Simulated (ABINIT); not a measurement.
# RbBr (Pm-3m): G0W0 in ABINIT against the bands in the screening, part 2 of 2

Wanted: the cheapest bands in the screening that holds the gap of RbBr (Pm-3m).

ABINIT 10.8.3; LDA and many-body steps on it, plane waves. Known limits of the many-body steps: not at the basis limit; no spin-orbit coupling; coarse k mesh.

So far. Step 2 (Screening, 4×4×4 mesh, 16 bands, screening to 106.1 eV): Local fields lower ε∞ by 11 %. On a Γ-centred mesh this coarse the value itself is usually too large, while a short band sum pulls it down. Step 3 (16 bands): The gap on the mesh goes from 3.67 eV to 6.44 eV, a correction of +2.77 eV.

**5. 36 bands**

This step: G0W0 on LDA, plane waves, norm-conserving pseudopotentials.

Contents of run.abi:

```
acell 3*1.0 Angstrom
rprim 
  4.126077300000 0.000000000000 0.000000000000
  0.000000000000 4.126077300000 0.000000000000
  0.000000000000 0.000000000000 4.126077300000
ntypat 2
znucl 37 35
natom 2
typat 1 2
xred 
  0.000000000000 0.000000000000 0.000000000000
  0.500000000000 0.500000000000 0.500000000000
pp_dirpath "pseudos"
pseudos "Rb.upf, Br.upf"
ecut 18
ngkpt 4 4 4
nshiftk 1
shiftk 0 0 0
kptopt 1
chksymbreak 0
istwfk *1
occopt 1
irdwfk 1
optdriver 4
nband 36
gwcalctyp 0
ecutsigx 18
symsigma 1
nkptgw 2
kptgw 
  0.5000000000 0.5000000000 0.0000000000
  0.0000000000 0.0000000000 0.0000000000
bdgw 
  6 10
  6 11
ecuteps 3.9
irdscr 1
ppmodel 1
indata_prefix "in"
outdata_prefix "out"
tmpdata_prefix "tmp"
```

Started as:

```sh
OMP_NUM_THREADS=1 mpirun -n 4 abinit run.abi > log
```

The log of the run:

```text
.Version 10.8.3 of ABINIT. v10.8.2 released Aug 2026.

 Symmetries : space group Pm -3 m (#221); Bravais cP (primitive cubic)
[... echo of the input left out ...]
== DATASET  1 ==================================================================
-   mpi_nproc: 4, omp_nthreads: 1 (-1 if OMP is not activated)

--- !DatasetInfo
iteration_state: {dtset: 1, }
dimensions: {natom: 2, nkpt: 10, mband: 36, nsppol: 1, nspinor: 1, nspden: 1, mpw: 1750, }
cutoff_energies: {ecut:  18.0, pawecutdg:  -1.0, }
electrons: {nelect:   1.60000000E+01, charge:   0.00000000E+00, occopt:   1.00000000E+00, tsmear:   1.00000000E-02, }

 SIGMA: Calculation of the GW corrections

 Based on a program developped by R.W. Godby, V. Olevano, G. Onida, and L. Reining.
 Incorporated in ABINIT by V. Olevano, G.-M. Rignanese, and M. Torrent.
.Using double precision arithmetic ; gwpc =  8

[... cell and pseudopotentials left out ...]
--------------------------------------------------------------------------------

 ==== K-mesh for the wavefunctions ====
 Number of points in the irreducible wedge :    10
[... list of points left out ...]
 Together with 48 symmetry operations and time-reversal symmetry
 yields    64 points in the full Brillouin Zone.

 ==== Q-mesh for screening function ====
 Number of points in the irreducible wedge :    10
[... list of points left out ...]
 Together with 48 symmetry operations and time-reversal symmetry
 yields    64 points in the full Brillouin Zone.

 vcoul_init : cutoff-mode = AUXILIARY_FUNCTION
 q-points for optical limit:   1
     1)      0.000010    0.000020    0.000030
 setmesh: FFT mesh size selected  =    30x   30x   30
          total number of points  =        27000

 Number of electrons calculated from density =   16.0000; Expected =   16.0000
[...]
number of omega for Sigma on real axis              0
 max omega for Sigma on real axis  [eV]           0.00
 zcut for avoiding poles [eV]                     0.10

 EPSILON^-1 parameters (SCR file):
 dimension of the eps^-1 matrix on file            179
 dimension of the eps^-1 matrix used               179
 number of plane-waves for wavefunctions          1743
 number of bands                                    36
 number of q-points in IBZ                          10
 number of frequencies                               2
 number of real frequencies                          1
 number of imag frequencies                          1

 matrix elements of self-energy operator (all in [eV])

 Perturbative Calculation

--- !SelfEnergy_ee
iteration_state: {dtset: 1, }
kpoint     : [   0.500,    0.500,    0.000, ]
spin       : 1
KS_gap     :    4.993
QP_gap     :    7.539
Delta_QP_KS:    2.546
data: !SigmaeeData |
     Band     E0 <VxcDFT>   SigX SigC(E0)      Z dSigC/dE  Sig(E)    E-E0       E
        6  -1.140 -12.018 -16.113   2.588   0.807  -0.240 -13.234  -1.215  -2.356
        7  -1.140 -12.018 -16.113   2.588   0.807  -0.240 -13.234  -1.215  -2.356
        8  -0.062 -12.756 -16.559   2.515   0.812  -0.232 -13.801  -1.045  -1.107
[...]
--- !SelfEnergy_ee
iteration_state: {dtset: 1, }
kpoint     : [   0.000,    0.000,    0.000, ]
spin       : 1
KS_gap     :    3.832
QP_gap     :    6.258
Delta_QP_KS:    2.427
data: !SigmaeeData |
     Band     E0 <VxcDFT>   SigX SigC(E0)      Z dSigC/dE  Sig(E)    E-E0       E
[...]
10   5.256  -7.801  -3.306  -2.666   0.860  -0.163  -6.229   1.572   6.828
       11   5.256  -7.801  -3.306  -2.666   0.860  -0.163  -6.229   1.572   6.828

== END DATASET(S) ==============================================================
================================================================================

 -outvars: echo values of variables after computation  --------
           etotal      0.0000000000E+00
            nband          36
             nkpt          10
          spgroup         221
 [... the other variables as echoed above ...]

 Calculation completed.
```

Run time: 3.9 s. Hardware: 4 MPI ranks of Arm Neoverse V2, shared host; peak memory 0.45 GiB.

This step gave:

- G0W0 gap on the points computed: 6.076 eV
- starting gap on the mesh: 3.673 eV
- k of the valence top: 0.5, 0.5, 0
- k of the conduction bottom: 0, 0, 0
- Z at the valence top: 0.812
- Z at the conduction bottom: 0.859
- least direct G0W0 gap on the computed points: 6.258 eV

Against the run before, the gap moves by −0.368 eV.

**6. Screening, 4×4×4 mesh, 74 bands, screening to 106.1 eV**

This step: RPA screening on LDA, plane waves, norm-conserving pseudopotentials.

run.abi, as its differences from that of step 5:

```diff
@@ -23,17 +23,8 @@
 irdwfk 1
-optdriver 4
-nband 36
-gwcalctyp 0
-ecutsigx 18
-symsigma 1
-nkptgw 2
-kptgw 
-  0.5000000000 0.5000000000 0.0000000000
-  0.0000000000 0.0000000000 0.0000000000
-bdgw 
-  6 10
-  6 11
+optdriver 3
+nband 74
 ecuteps 3.9
-irdscr 1
-ppmodel 1
+inclvkb 2
+awtr 1
+symchi 1
 indata_prefix "in"
```

The log of the run:

```text
.Version 10.8.3 of ABINIT. v10.8.2 released Aug 2026.

 Symmetries : space group Pm -3 m (#221); Bravais cP (primitive cubic)
[... echo of the input left out ...]
== DATASET  1 ==================================================================
-   mpi_nproc: 4, omp_nthreads: 1 (-1 if OMP is not activated)

--- !DatasetInfo
iteration_state: {dtset: 1, }
dimensions: {natom: 2, nkpt: 10, mband: 74, nsppol: 1, nspinor: 1, nspden: 1, mpw: 1750, }
cutoff_energies: {ecut:  18.0, pawecutdg:  -1.0, }
[...]
--------------------------------------------------------------------------------
[... chi0 elements left out ...]
 For q-point:  0.000010 0.000020 0.000030
  dielectric constant =   2.8702
  dielectric constant without local fields =   3.4046

  Average fulfillment of the sum rule on Im[epsilon] for q-point    1 :     77.02  [%]
[... wings left out ...]
  q-point number  2        q = ( 0.250000, 0.000000, 0.000000) [r.l.u.]
--------------------------------------------------------------------------------
[... chi0 elements left out ...]
  Average fulfillment of the sum rule on Im[epsilon] for q-point    2 :     90.46  [%]

 [... 8 further q-points ...]
```

Elapsed: 12 s, on 4 MPI ranks; peak memory 0.52 GiB.

This step gave:

```
ε∞ with local fields, on this mesh, along the program's q direction : 2.870
the same without local fields                                       : 3.405
plasma frequency                                                    : 17.72 eV
plane waves in the screening matrix                                 : 179
```

**7. 74 bands**

This step: G0W0 on LDA, plane waves, norm-conserving pseudopotentials.

run.abi, as its differences from that of step 6:

```diff
@@ -23,8 +23,17 @@
 irdwfk 1
-optdriver 3
-nband 74
+optdriver 4
+nband 36
+gwcalctyp 0
+ecutsigx 18
+symsigma 1
+nkptgw 2
+kptgw 
+  0.5000000000 0.5000000000 0.0000000000
+  0.0000000000 0.0000000000 0.0000000000
+bdgw 
+  6 10
+  6 11
 ecuteps 3.9
-inclvkb 2
-awtr 1
-symchi 1
+irdscr 1
+ppmodel 1
 indata_prefix "in"
```

The log of the run:

```text
.Version 10.8.3 of ABINIT. v10.8.2 released Aug 2026.

 Symmetries : space group Pm -3 m (#221); Bravais cP (primitive cubic)
[... echo of the input left out ...]
== DATASET  1 ==================================================================
-   mpi_nproc: 4, omp_nthreads: 1 (-1 if OMP is not activated)

--- !DatasetInfo
iteration_state: {dtset: 1, }
dimensions: {natom: 2, nkpt: 10, mband: 36, nsppol: 1, nspinor: 1, nspden: 1, mpw: 1750, }
cutoff_energies: {ecut:  18.0, pawecutdg:  -1.0, }
[...]
Band     E0 <VxcDFT>   SigX SigC(E0)      Z dSigC/dE  Sig(E)    E-E0       E
[...]
10   5.256  -7.801  -3.306  -2.737   0.859  -0.165  -6.292   1.509   6.765
       11   5.256  -7.801  -3.306  -2.737   0.859  -0.165  -6.292   1.509   6.765

== END DATASET(S) ==============================================================
================================================================================

 -outvars: echo values of variables after computation  --------
           etotal      0.0000000000E+00
            nband          36
             nkpt          10
          spgroup         221
 [... the other variables as echoed above ...]

 Calculation completed.
```

It took 3.9 s on 4 MPI ranks; peak memory 0.45 GiB; 15 s of CPU time.

This step gave:

* G0W0 gap on the points computed: 6.025 eV
* starting gap on the mesh: 3.673 eV
* k of the valence top: 0.5, 0.5, 0
* k of the conduction bottom: 0, 0, 0
* least direct G0W0 gap on the computed points: 6.207 eV

Against the run before, the gap moves by −0.051 eV.

**8. The runs together**

Times are wall times on 4 MPI ranks of Arm Neoverse V2, shared host, good to a factor of about two. A run's time includes the screening step that it read.

```csv
run,mesh,bands,screening cutoff (eV),DFT gap (eV),gap on the mesh (eV),direct (eV),ε∞ used,time
16 bands,4×4×4,36,106.1,3.673,6.444,6.627,2.81,7.1 s
36 bands,4×4×4,36,106.1,3.673,6.076,6.258,2.86,9.8 s
74 bands,4×4×4,36,106.1,3.673,6.025,6.207,2.87,16 s
```

**9. Summary of results**

* 16 bands: 6.444 eV
* 36 bands: 6.076 eV
* 74 bands: 6.025 eV
* known limits: not at the basis limit; no spin-orbit coupling; coarse k mesh

**Reading.** The setting moved: bands in the screening. From 16 bands to 74 bands the gap moves by −0.42 eV, for 2.2 times the time. The last step still moves it by −0.051 eV. Bands and screening cutoff are coupled, so a series along one setting does not show full convergence. Bands and cutoff are finite, so the gap is not at the basis limit. The miss can reach some tenths of an eV and take either sign; the mesh is an error of its own. In the G0W0 runs levels were corrected at 2 k points alone, so a gap called «on the mesh» is the least over those, and an edge elsewhere would be missed. The 4×4×4 mesh is coarse for this cell, which bears on the long-range parts of exchange and screening. The many-body steps are scalar-relativistic: spin-orbit coupling is not in them.

[Paths, hosts, dates, memory and timing lines, banners, echoed tables and standing remarks are left out of the program output.]

[Logs are printed without paths, hosts, clocks, repeated set-up lines and the standing remarks that a program may print on its own settings, such as how far it seeks lower states.]

[Runs of the session that timed out or met a known fault of the program may be left out.]

[Hosts, paths, dates, database ids (printed as entryN), source tags and the programs' standing remarks are cut or masked in the printed files.]

[G0W0 gaps are taken among the corrected bands and points alone; a level outside them can change the order at an edge.]

[Where the unnamed code stands beside ABINIT at settings called matched, ABINIT's density can come from a denser mesh and the files from another edition; pairs whose starting gaps differed by over 0.03 eV were left out, so agreement reads better than it is.]
